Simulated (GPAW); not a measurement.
GaN (P6_3mc), treated twice.

The database entry behind the starting cell differs from later determinations by our own check (about 0.3 % short, ideal inner coordinate), so it need not match the best structure at ambient conditions.

The structure is hexagonal, space group P6_3mc (No. 186). Conventional cell: a = 3.180 Å, b = 3.180 Å, c = 5.166 Å, α = 90.00°, β = 90.00°, γ = 120.00°. Nearest to Ga lie 4 N at 1.94 to 1.95 Å. Nearest to N lie 4 Ga at 1.94 to 1.95 Å. Farther neighbours and most contacts between anions are not listed.

```cif
data_structure
_symmetry_space_group_name_H-M 'P 1'
_symmetry_Int_Tables_number 1
_cell_length_a 3.1800
_cell_length_b 3.1800
_cell_length_c 5.1660
_cell_angle_alpha 90.000
_cell_angle_beta 90.000
_cell_angle_gamma 120.000
_cell_volume 45.24
loop_
_atom_site_label
_atom_site_type_symbol
_atom_site_fract_x
_atom_site_fract_y
_atom_site_fract_z
_atom_site_occupancy
Ga1 Ga 0.33333 0.66667 0.00000 1
Ga2 Ga 0.66667 0.33333 0.50000 1
N3 N 0.33333 0.66667 0.37500 1
N4 N 0.66667 0.33333 0.87500 1
```

The cell and positions come from the Crystallography Open Database and are kept as given unless a step says otherwise.

The first (GPAW, G0W0 on PBE, PAW, 6×6×4 mesh, 143 bands, screening to 125 eV, Godby-Needs plasmon pole) moved the gap on the mesh from 2.05 eV to 3.48 eV.

**Question.** What gap does the second give (GPAW, G0W0 with rALDA vertex on PBE, PAW, 6×6×4 mesh, 66 bands, screening to 75 eV, Godby-Needs plasmon pole)?

3.37 eV, that is −0.11 eV from the first. 

These stock PAW sets were not made for GW; the filled d or f shell of Ga lies in the frozen core, which bears on start and correction.

In the G0W0 with rALDA vertex run levels were corrected at 1 k point alone, so a gap called «on the mesh» is the least over those, and an edge elsewhere would be missed.

Measured cost of this study's runs, whether or not they are used above (GPAW, PBE, GaN, 4 atoms, k-mesh 6×6×4, cutoff 600 eV), all on 4 MPI ranks of Arm Neoverse V1, shared host:

| run | bands | screening cutoff | frequencies | wall time |
| --- | --- | --- | --- | --- |
| states at fixed density | 153 | – | – | 33 s |
| GW | 143 | 125 eV | plasmon pole | 6.7 min |
| GW | 66 | 75 eV | plasmon pole | 1.9 min |

Each time is that of one step. Some steps read the files of earlier runs, which need not all be listed here.

[Paths, hosts, dates, memory and timing lines, banners, echoed tables and standing remarks are left out of the program output.]

[Logs are printed without paths, hosts, clocks, repeated set-up lines and the standing remarks that a program may print on its own settings, such as how far it seeks lower states.]

[Runs of the session that timed out or met a known fault of the program may be left out.]

[Hosts, paths, dates, database ids (printed as entryN), source tags and the programs' standing remarks are cut or masked in the printed files.]
